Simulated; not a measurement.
**Lattice dynamics of MgSe (P6_3mc)**

Aim: the vibrations of MgSe (P6_3mc), their spectra, and whether the structure is stable.

Main program and level: unnamed code; DFT LDA, scalar-relativistic, plane waves, norm-conserving pseudopotentials.

## Step 1: Starting point

Symmetry: P6_3mc, No. 186, hexagonal system. The conventional cell has a = 4.221 Å, b = 4.221 Å, c = 6.817 Å, α = 90.00°, β = 90.00°, γ = 120.00°. Mg has 4 Se at 2.57 to 2.58 Å nearest. Nearest to Se lie 4 Mg at 2.57 to 2.58 Å. Farther neighbours and most contacts between anions are not listed.

Structure file:

```cif
data_structure
_symmetry_space_group_name_H-M 'P 1'
_symmetry_Int_Tables_number 1
_cell_length_a 4.2215
_cell_length_b 4.2215
_cell_length_c 6.8167
_cell_angle_alpha 90.000
_cell_angle_beta 90.000
_cell_angle_gamma 120.000
_cell_volume 105.20
loop_
_atom_site_label
_atom_site_type_symbol
_atom_site_fract_x
_atom_site_fract_y
_atom_site_fract_z
_atom_site_occupancy
Mg1 Mg 0.66667 0.33333 0.49831 1
Mg2 Mg 0.33333 0.66667 0.99831 1
Se3 Se 0.66667 0.33333 0.87669 1
Se4 Se 0.33333 0.66667 0.37669 1
```

## Step 2: Bringing the structure to rest

The cell and atoms are relaxed, since residual forces and stress would shift the frequencies.

input.yaml

```yaml
crystal:
  lattice:
    - [4.2214672133, 0.0, 0.0]
    - [-2.1107336067, 3.655897848, 0.0]
    - [0.0, 0.0, 6.81671783]
  atoms:
    - { symbol: Mg, position: [0.66666667, 0.33333333, 0.49831224] }
    - { symbol: Mg, position: [0.33333333, 0.66666667, 0.99831224] }
    - { symbol: Se, position: [0.66666667, 0.33333333, 0.87668776] }
    - { symbol: Se, position: [0.33333333, 0.66666667, 0.37668776] }
kpoints:
  mp_grid: { grid: [6, 6, 4] }
hamiltonian:
  xc: lda
  pseudopotentials: { kind: nc }
scf:
  occupations: { method: gaussian, width: 0.02 }
output:
  forces: true
  stress: true
  eigenvalues: true
  write_density: true
  write_potential: true
  elf: true
  volumetric_format: npy
relax:
  adjacent_minimum: "off"
  f_tol: 0.005
  max_steps: 80
  cell: { stress_tol: 0.05 }
```

The run is started by

```bash
dft run input.yaml --threads 4 --pin off --max-ram 7168MiB --backend cpu --events-out ev --progress --plain --runs-dir out
```

Numbers of over 12 decimals in the logs are rounded to 6 here.

The program printed:

```text
Engine: dft, aarch64-unknown-linux-gnu
Pseudopotentials: kind: nc
Pseudopotential: Mg, nc, valence charge 10, recommended cutoff 1142.878222 eV (normal), Mg.nc.paw (PseudoDojo's, or run here from an input of PseudoDojo's: the run reads no file of this project's for it)
Pseudopotential: Se, nc, valence charge 16, recommended cutoff 1170.089609 eV (normal), Se.nc.paw (PseudoDojo's, or run here from an input of PseudoDojo's: the run reads no file of this project's for it)
Functional definition: SPW92
  exchange = slater_x
  correlation = pw_c
Crystal: 4 atoms, lattice volume = 105.204 Å³
Basis set: ecut = 1170.089609 eV, 9525 PW (Γ)
Bands: 32, of which v1, the nominal top of the filled ones, is band 26 counted from 1 (25 counted from 0)
Symmetry: 12 space group operations
Space group: P63mc (ITA 186), of the structure as read, at distance tolerance 4.7e-5 Å
k-points: 21 of 144 (time reversal used)
Non-local potential: Mg, projectors of the file, l = 0: 2, l = 1: 2
Non-local potential: Se, projectors of the file, l = 0: 2, l = 1: 2, l = 2: 2
Initial density: superposition of atomic densities (chi_scale 0.1, normalization cell, long waves kept (reshape's long-wave potential 0.00 eV rms))
Initial wavefunctions: pseudopotential atomic-orbital guess
Functional: x = slater, c = lda
SCF iter   1: F=—  HF=-9827.246113 eV  |F-HF|=—  |Δ(HF+E_count)|=         —  Δρ=5.99e-2  dr2=2.28e0  ethr=3.10e-3  ⟨swp⟩=7.6  Hψ=3166  notcnv=0
preconditioner: auto → Resta (q_TF=auto, 2.426 Å⁻¹)  ε∞=3.2  [insulator: Δε(μ)=2.172 eV  Ē_g=9.682 eV  σ=0.020 eV  W_gap=1.00  n_scr=22 (ndim 8)  ℏωp=14.5 eV  f_vac=0.041  D(μ)=0.00/eV (n_scr^D=0)  ε∞_Penn≈3.2]
SCF iter   2: F=—  HF=-9826.337772 eV  |F-HF|=—  |Δ(HF+E_count)|=   9.08e-1  Δρ=2.43e-2  dr2=4.68e-1  ethr=3.10e-3  ⟨swp⟩=4.0  Hψ=1551  notcnv=0  defer=37
SCF iter   3: F=—  HF=-9826.139084 eV  |F-HF|=—  |Δ(HF+E_count)|=   1.99e-1  Δρ=5.64e-3  dr2=2.87e-2  ethr=9.00e-4  ⟨swp⟩=3.0  Hψ=1117  notcnv=0  defer=37
SCF iter   4: F=—  HF=-9826.133387 eV  |F-HF|=—  |Δ(HF+E_count)|=   5.70e-3  Δρ=7.45e-4  dr2=5.56e-4  ethr=5.52e-5  ⟨swp⟩=2.9  Hψ=911  notcnv=0  defer=37
SCF iter   5: F=—  HF=-9826.133625 eV  |F-HF|=—  |Δ(HF+E_count)|=   2.38e-4  Δρ=2.01e-4  dr2=1.91e-5  ethr=1.07e-6  ⟨swp⟩=2.0  Hψ=820  notcnv=0  defer=37
SCF iter   6: F=—  HF=-9826.133870 eV  |F-HF|=—  |Δ(HF+E_count)|=   2.46e-4  Δρ=4.45e-5  dr2=1.13e-6  ethr=3.67e-8  ⟨swp⟩=2.0  Hψ=1193  notcnv=0  defer=37
SCF iter   7: F=-9826.133871 eV  HF=-9826.133871 eV  |F-HF|=3.95e-8  |Δ(HF+E_count)|=   7.97e-7  Δρ=6.37e-6  dr2=4.86e-8  ethr=1.92e-10  ⟨swp⟩=17.9  Hψ=5372  notcnv=0
SCF 1 converged in 7 iterations: F = -9826.133871 eV  dr2 = 4.86e-8
relax step   1: F+E_penalty+E_count = -9826.13387132 eV  Δ(F+E_penalty+E_count) = +0.000e0 eV  max|allowed force component| = 7.864e-3 eV/Å  Δτ_max = 0.0000 Å  P = -1.741 GPa  Ω = 105.204 Å³  (7 SCF iters, dr2 threshold 1.00e-7 eV, accepted)
Crystal: 4 atoms, lattice volume = 101.456 Å³
Basis set: ecut = 1170.089609 eV, 9211 PW (Γ)
Initial density: handed on by an earlier stage of this run
Initial wavefunctions: those handed on with the density
iter 1 solved again at ethr=6.87e-6 eV; its pass at ethr=3.10e-3 eV (dr2=3.57e-3 eV) is discarded
SCF iter   1: F=—  HF=-9826.156919 eV  |F-HF|=—  |Δ(HF+E_count)|=         —  Δρ=1.65e-3  dr2=3.41e-3  ethr=6.87e-6  ⟨swp⟩=2.2  Hψ=4084  notcnv=0
preconditioner: auto → Resta (q_TF=auto, 2.441 Å⁻¹)  ε∞=3.1  [insulator: Δε(μ)=2.529 eV  Ē_g=10.058 eV  σ=0.020 eV  W_gap=1.00  n_scr=22 (ndim 8)  ℏωp=14.7 eV  f_vac=0.089  D(μ)=0.00/eV (n_scr^D=0)  ε∞_Penn≈3.1]
SCF iter   2: F=—  HF=-9826.155799 eV  |F-HF|=—  |Δ(HF+E_count)|=   1.12e-3  Δρ=8.73e-4  dr2=1.14e-3  ethr=6.56e-6  ⟨swp⟩=1.0  Hψ=672  notcnv=0
SCF iter   3: F=—  HF=-9826.155315 eV  |F-HF|=—  |Δ(HF+E_count)|=   4.84e-4  Δρ=1.58e-4  dr2=4.13e-5  ethr=2.18e-6  ⟨swp⟩=2.0  Hψ=807  notcnv=0
SCF iter   4: F=—  HF=-9826.155576 eV  |F-HF|=—  |Δ(HF+E_count)|=   2.60e-4  Δρ=4.22e-5  dr2=1.87e-6  ethr=7.94e-8  ⟨swp⟩=2.0  Hψ=823  notcnv=0
SCF iter   5: F=-9826.155577 eV  HF=-9826.155577 eV  |F-HF|=2.76e-8  |Δ(HF+E_count)|=   1.10e-6  Δρ=8.18e-6  dr2=5.57e-8  ethr=7.69e-10  ⟨swp⟩=12.3  Hψ=5070  notcnv=0
SCF 2 converged in 5 iterations: F = -9826.155577 eV  dr2 = 5.57e-8
relax step   2: F+E_penalty+E_count = -9826.15557675 eV  Δ(F+E_penalty+E_count) = -2.171e-2 eV  max|allowed force component| = 6.982e-3 eV/Å  Δτ_max = 0.0021 Å  P = -0.036 GPa  Ω = 101.456 Å³  energy of the carried Pulay correction = +2.385e-4 eV  (5 SCF iters, dr2 threshold 4.00e-7 eV, accepted)
Crystal: 4 atoms, lattice volume = 101.375 Å³
iter 1 solved again at ethr=4.82e-8 eV; its pass at ethr=3.10e-3 eV (dr2=2.51e-5 eV) is discarded
SCF iter   1: F=—  HF=-9826.155405 eV  |F-HF|=—  |Δ(HF+E_count)|=         —  Δρ=1.75e-4  dr2=1.10e-5  ethr=4.82e-8  ⟨swp⟩=3.1  Hψ=3815  notcnv=0
preconditioner: auto → Resta (q_TF=auto, 2.441 Å⁻¹)  ε∞=3.1  [insulator: Δε(μ)=2.534 eV  Ē_g=10.067 eV  σ=0.020 eV  W_gap=1.00  n_scr=22 (ndim 8)  ℏωp=14.8 eV  f_vac=0.095  D(μ)=0.00/eV (n_scr^D=0)  ε∞_Penn≈3.1]
SCF iter   2: F=—  HF=-9826.155469 eV  |F-HF|=—  |Δ(HF+E_count)|=   6.38e-5  Δρ=8.27e-5  dr2=2.49e-6  ethr=2.12e-8  ⟨swp⟩=2.0  Hψ=1059  notcnv=0
SCF iter   3: F=—  HF=-9826.155612 eV  |F-HF|=—  |Δ(HF+E_count)|=   1.43e-4  Δρ=9.96e-6  dr2=1.01e-7  ethr=4.79e-9  ⟨swp⟩=2.0  Hψ=811  notcnv=0
SCF iter   4: F=—  HF=-9826.155612 eV  |F-HF|=—  |Δ(HF+E_count)|=  8.91e-10  Δρ=2.32e-6  dr2=7.19e-9  ethr=1.95e-10  ⟨swp⟩=2.0  Hψ=805  notcnv=0
SCF iter   5: F=-9826.155612 eV  HF=-9826.155612 eV  |F-HF|=3.64e-12  |Δ(HF+E_count)|=  4.84e-10  Δρ=4.23e-7  dr2=1.76e-10  ethr=5.86e-12  ⟨swp⟩=9.0  Hψ=3976  notcnv=0
SCF 3 converged in 5 iterations: F = -9826.155612 eV  dr2 = 1.76e-10
relax step   3: F+E_penalty+E_count = -9826.15561176 eV  Δ(F+E_penalty+E_count) = -3.501e-5 eV  max|allowed force component| = 2.460e-3 eV/Å  Δτ_max = 0.0010 Å  P = +0.003 GPa  Ω = 101.375 Å³  energy of the carried Pulay correction = +2.438e-4 eV  (5 SCF iters, dr2 threshold 3.05e-9 eV, accepted)
Initial wavefunctions: pseudopotential atomic-orbital guess (no wavefunctions were taken with the density)
iter 1 solved again at ethr=4.95e-7 eV; its pass at ethr=3.10e-3 eV (dr2=2.57e-4 eV) is discarded
SCF iter   1: F=—  HF=-9826.155536 eV  |F-HF|=—  |Δ(HF+E_count)|=         —  Δρ=1.55e-5  dr2=1.28e-8  ethr=4.95e-7  ⟨swp⟩=4.7  Hψ=5388  notcnv=0
eigensolver tolerance schedule: the retry pair's looser diagonalisation over-reported the residual by 20046.65 of it (diagonalisation noise at an unbounded share of the residual, at the tolerance the schedule requests for it); recorded, not acted on — ethr = c·dr2/N_el stays at c = 1.0e-1
preconditioner: auto → Resta (q_TF=auto, 2.441 Å⁻¹)  ε∞=3.1  [insulator: Δε(μ)=2.534 eV  Ē_g=10.068 eV  σ=0.020 eV  W_gap=1.00  n_scr=22 (ndim 8)  ℏωp=14.8 eV  f_vac=0.095  D(μ)=0.00/eV (n_scr^D=0)  ε∞_Penn≈3.1]
SCF iter   2: F=—  HF=-9826.155431 eV  |F-HF|=—  |Δ(HF+E_count)|=   1.05e-4  Δρ=7.60e-6  dr2=2.95e-9  ethr=2.47e-11  ⟨swp⟩=3.0  Hψ=1378  notcnv=0
SCF iter   3: F=—  HF=-9826.155431 eV  |F-HF|=—  |Δ(HF+E_count)|=   6.02e-9  Δρ=1.14e-6  dr2=1.29e-10  ethr=5.67e-12  ⟨swp⟩=2.0  Hψ=1176  notcnv=0
SCF iter   4: F=-9826.155431 eV  HF=-9826.155431 eV  |F-HF|=5.46e-12  |Δ(HF+E_count)|=  9.82e-11  Δρ=1.53e-7  dr2=9.65e-12  ethr=1.00e-12  ⟨swp⟩=8.3  Hψ=3283  notcnv=0
SCF 4 converged in 4 iterations: F = -9826.155431 eV  dr2 = 9.65e-12
relax step   4: F+E_penalty+E_count = -9826.15543053 eV  Δ(F+E_penalty+E_count) = +1.812e-4 eV  max|allowed force component| = 2.596e-3 eV/Å  Δτ_max = 0.0000 Å  P = +0.001 GPa  Ω = 101.375 Å³  stress off target by 5.91e-3 GPa  SCF on the basis re-selected at this cell (its energy is not comparable with the rows above)  (4 SCF iters)
basis re-selected at this cell: Δ(F+E_penalty+E_count) = +1.812e-4 eV, ΔP = -0.003 GPa vs the last step (what re-selecting the basis moved, of the pressure what is left beyond the Pulay correction that the steps carried, after the strain that the cell walked since its last selection, with what the two solves' SCF thresholds leave and, on support functions, any second-order correction that the steps lacked; it is no measure of the basis error at this ecutwfc). The dense FFT grid was sized anew with the basis: this SCF ran on 48×48×75 points, the steps before it on 48×48×80, so part of this shift can come from that change (see relax.cell in the input reference). [rest of the remark cut]
SCF converged after 4 iterations
Free energy (F): -9826.155431 eV
Harris-Foulkes:  -9826.155431 eV  (|F-HF|=5.46e-12)
Internal energy: -9826.155431 eV  (E = F + TS)
E sigma→0 (E₀):  -9826.155431 eV
Fermi energy:    5.857633 eV
--- Per-component energies (eV) ---
  E_band       = -1531.114362
  E_kinetic    = 6101.470736
  E_local      = -9258.052111  (includes V_loc(G=0)·N_el)
  E_nonlocal   = -3755.607620
  E_hartree    = 3428.149731
  E_xc         = -1719.327443
  E_vxc        = -1475.224639  (∫ρ·V_xc dr)
  E_ewald      = -4622.788724
  E_smearing   = -0.000000  (= −TS)
  E_closure    = 0.000000  (closes the sum)
  Σ components = -9826.155431   (vs F -9826.155431, Δ=0.00e0)
--- Forces (eV/Å), atoms counted from 1 ---
  atom   1  Mg     0.00000000     0.00000000    -0.00259555
  atom   2  Mg     0.00000000    -0.00000000    -0.00259555
  atom   3  Se     0.00000000     0.00000000     0.00259566
  atom   4  Se     0.00000000    -0.00000000     0.00259566
  max |Σ_I F_I| component: 2.31e-7 eV/Å
--- Stress (GPa, compression-positive) ---
        0.003877       0.000000      -0.000000
        0.000000       0.003877      -0.000000
       -0.000000      -0.000000      -0.005909
  P = ⅓ Tr σ = 0.0006 GPa (0.006 kbar)
--- Band table (eV; the first three rows and the last of 21) ---
  k-point 0: bands = [... 22 lower, 4.0388, 4.5059, 4.5059, 4.5907, 7.1245, 8.3896, 11.3151, 11.3151, ... 2 higher]
  k-point 1: bands = [... 22 lower, 4.1026, 4.1026, 4.4326, 4.4326, 7.9367, 8.5342, 11.3038, 11.3038, ... 2 higher]
  k-point 2: bands = [... 22 lower, 4.2628, 4.2628, 4.2628, 4.2628, 8.6773, 8.6773, 11.5118, 11.5118, ... 2 higher]
  k-point 20: bands = [... 22 lower, 2.4691, 2.4691, 3.9980, 3.9980, 9.5241, 9.5241, 10.4555, 10.4555, ... 2 higher]
--- Relaxed structure (3 steps of the walk, 3 accepted, 1 SCFs on fresh bases) ---
  F+E_penalty+E_count = -9826.15543053 eV   max|allowed force component| = 2.596e-3 eV/Å   (the final SCF, on the basis selected at the relaxed cell)
  cell:  # Å, volume = 101.3746 Å³
    - [4.173684, 2.854082197008422e-11, 0]
    - [-2.086842, 3.614516, 0]
    - [0, 0, 6.719849]
  atoms:
    - { symbol: Mg, position: [0.666667, 0.333333, 0.497848] }
    - { symbol: Mg, position: [0.333333, 0.666667, 0.997848] }
    - { symbol: Se, position: [0.666667, 0.333333, 0.877152] }
    - { symbol: Se, position: [0.333333, 0.666667, 0.377152] }
```

Run time: 44 s. Hardware: 4 threads of Arm Neoverse N1, shared host; peak memory 0.71 GiB; 2.7 min of CPU time.

Relaxation path:

```tsv
step	energy less that of the first step (eV)	largest force component (eV/Å)	pressure (GPa)	volume (Å³)
1	0.0000	0.0079	-1.74	105.20
2	-0.0217	0.0070	-0.04	101.46
3	-0.0217	0.0025	0.00	101.37
4*	-0.0216	0.0026	0.00	101.37
```

Relaxation steps marked * repeat the geometry before them on a plane-wave basis chosen anew for their cell, so energy and pressure can jump there.

The run keeps the 12 symmetry operations that it works with, so distortions that break them were not tested.

```tsv
conventional cell, symmetrised	before	after	change
a (Å)	4.221	4.174	-1.1 %
b (Å)	4.221	4.174	-1.1 %
c (Å)	6.817	6.720	-1.4 %
volume (Å³/atom)	26.30	25.34	-3.6 %
```

This step gave:

```yaml
pressure: 6.15e-4 GPa
gap_on_the_k_mesh: 2.534 eV
volume_per_atom: 25.34 Å³
direct_gap_on_mesh: 2.534 eV
```

Electrostatic potential energy in the ac plane at fractional y = 0.333, with atoms of Mg and Se within 0.2 Å of it. With pseudopotentials it is smooth inside the atoms' cores, unlike the true potential.

Values in eV, 22 rows by 14 columns, each cell a mean:
```
  6   6   5   5   6   6   1 -10 -34 -46 -38 -19   0   5
  7   7   6   6   7   6  -3 -25 -62 -71 -66 -40  -7   4
  7   8   8   8   8   6  -6 -32 -72 -73 -72 -50 -10   3
  8   9   9   9   8   7  -2 -22 -58 -70 -64 -36  -5   5
  9   9  10  10   9   8   3  -5 -23 -33 -27 -12   2   7
 10  10  10  10  10   9   7   4  -2  -5  -3   1   6   8
  9  10  10  10  10   9   8   6   4   3   4   5   7   9
  9  10  10  10   9   8   6   4   1  -1   0   3   6   8
  8   9  10   9   9   7   4  -1  -9 -13 -10  -4   3   6
  8   9   9   9   8   6   0  -9 -36 -55 -43 -18  -2   4
  7   8   9   8   7   5  -2 -15 -59 -73 -66 -30  -4   3
  7   7   7   7   7   5  -1 -12 -48 -67 -56 -24  -3   4
  7   7   6   6   7   6   2  -5 -20 -31 -23 -10   1   5
  7   6   6   6   7   7   5   2  -2  -5  -3   0   5   7
  8   7   7   7   8   8   7   6   4   3   4   5   7   8
  9   8   8   8   9   9   9   8   7   7   7   8   9   9
  9   9   9   9   9  10  10   9   9   9   9   9   9  10
  9   9   9   9   9  10  10  10  10  10  10  10  10  10
  9   8   8   8   9   9  10  10  10  10  10  10  10   9
  8   7   7   7   8   8   9   9   9   9   9   9   9   9
  7   6   5   5   7   8   8   7   6   5   5   7   8   8
  6   5   5   5   6   7   6   3  -4  -7  -5   0   5   7
```
Columns run along a (4.2 Å; values clipped at the 3rd and 97th percentile), rows up along c (6.7 Å). Atoms in or near the plane, at fractional coordinates: Mg at (0.67, 0.50), Se at (0.67, 0.88).

Valence density in the ac plane at fractional y = 0.333, with atoms of Mg and Se within 0.2 Å of it. It is the smooth field of the valence electrons, not physical close to the nuclei.

Ten steps, logarithmic in the rise over the least value, from '_' (0 e/Å³) to '@' (19 e/Å³), each cell a mean:
```
..________..::--**##**==--::
....____..::--++%%%%@@##--::
..______..::--**@@++%%##--::
..______....--==%%%%%%**--::
..________..::--++**++--::..
__________....::------::....
____________....::::::....__
______________............__
______________..::--::..____
____________..::##%%##==..__
..............--@@@@@@**::..
..............--%%@@@@++....
................==**++::....
....::......................
..............____________..
............________________
__......____________________
____________________________
____________________________
________________........____
__________......::::::......
..________....::------::::..
```
Columns run along a (4.2 Å), rows up along c (6.7 Å). Atoms in or near the plane, at fractional coordinates: Mg at (0.67, 0.50), Se at (0.67, 0.88).

ELF in the ac plane at fractional y = 0.333, with atoms of Mg and Se within 0.2 Å of it. It is the smooth field of the valence electrons, not physical close to the nuclei.

Ten even steps from '0' (0.03) to '9' (0.83), each cell a mean:
```
72016996233399
73126983524369
73126973402459
63015883534368
52014787333588
31002589988987
10001368999974
00000123222331
11111000121000
34544201899401
67776304948701
88888602989603
88889720576115
88888740000036
78888741000036
67776531000024
45664310000012
23432100000000
01110001111100
10000124555432
20002478888875
51003799756898
```
Columns run along a (4.2 Å), rows up along c (6.7 Å). Atoms in or near the plane, at fractional coordinates: Mg at (0.67, 0.50), Se at (0.67, 0.88).

In this step the volume went from 26.30 to 25.34 Å³/atom.

## Step 3: Tight relaxation

Phonons need a cell at rest on their own settings, so the relaxation is repeated with tight tolerances on forces and stress, using the mesh and the filling of the phonon run that follows.

input.yaml

```yaml
crystal:
  lattice:
    - [4.1736837742, 0.0, 0.0]
    - [-2.0868418871, 3.6145161758, 0.0]
    - [0.0, 0.0, 6.7198494638]
  atoms:
    - { symbol: Mg, position: [0.6666666667, 0.3333333333, 0.4978480588] }
    - { symbol: Mg, position: [0.3333333333, 0.6666666667, 0.9978480588] }
    - { symbol: Se, position: [0.6666666667, 0.3333333333, 0.8771519412] }
    - { symbol: Se, position: [0.3333333333, 0.6666666667, 0.3771519412] }
kpoints:
  mp_grid: { grid: [6, 6, 4] }
hamiltonian:
  xc: lda
  pseudopotentials: { kind: nc }
scf:
  occupations: { method: fixed }
output:
  forces: true
  stress: true
  eigenvalues: true
relax:
  adjacent_minimum: "off"
  f_tol: 0.001
  max_steps: 60
  cell: { stress_tol: 0.01 }
```

The program printed:

```text
[...]
Crystal: 4 atoms, lattice volume = 101.375 Å³
Basis set: ecut = 1170.089609 eV, 9211 PW (Γ)
Bands: 32, of which v1, the nominal top of the filled ones, is band 26 counted from 1 (25 counted from 0)
Symmetry: 12 space group operations
[...]
k-points: 21 of 144 (time reversal used)
[...]
--- Relaxed structure (3 steps of the walk, 3 accepted, 1 SCFs on fresh bases) ---
[...]
cell:  # Å, volume = 101.3733 Å³
    - [4.174712, 0, 0.0]
    - [-2.087356, 3.615406, 0.0]
    - [0.0, 0, 6.716453]
  atoms:
    - { symbol: Mg, position: [0.666667, 0.333333, 0.497725] }
    - { symbol: Mg, position: [0.333333, 0.666667, 0.997725] }
    - { symbol: Se, position: [0.666667, 0.333333, 0.877275] }
    - { symbol: Se, position: [0.333333, 0.666667, 0.377275] }
[key lines of the parts left out:]
SCF converged after 5 iterations
Free energy (F): -9826.155437 eV
Fermi energy:    4.594952 eV
P = ⅓ Tr σ = 0.0000 GPa (0.000 kbar)
```

Elapsed: 44 s, on 4 threads; peak memory 0.69 GiB.

Little changed from the start: no atom moved by 0.005 Å and no cell edge by 0.1 %.

This step gave:

```yaml
pressure: 1.65e-5 GPa
gap_on_the_k_mesh: 2.530 eV
direct_gap_on_mesh: 2.530 eV
```

The largest force component left is 0.022 meV/Å and the pressure is 0.000 GPa, within the tolerances set. The cell now holds 25.34 Å³/atom.

[end of part 1 of 2]

[Logs are printed without paths, hosts, clocks, repeated set-up lines and the standing remarks that a program may print on its own settings, such as how far it seeks lower states.]

[Hosts, paths, dates, database ids (printed as entryN), source tags and the programs' standing remarks are cut or masked in the printed files.]
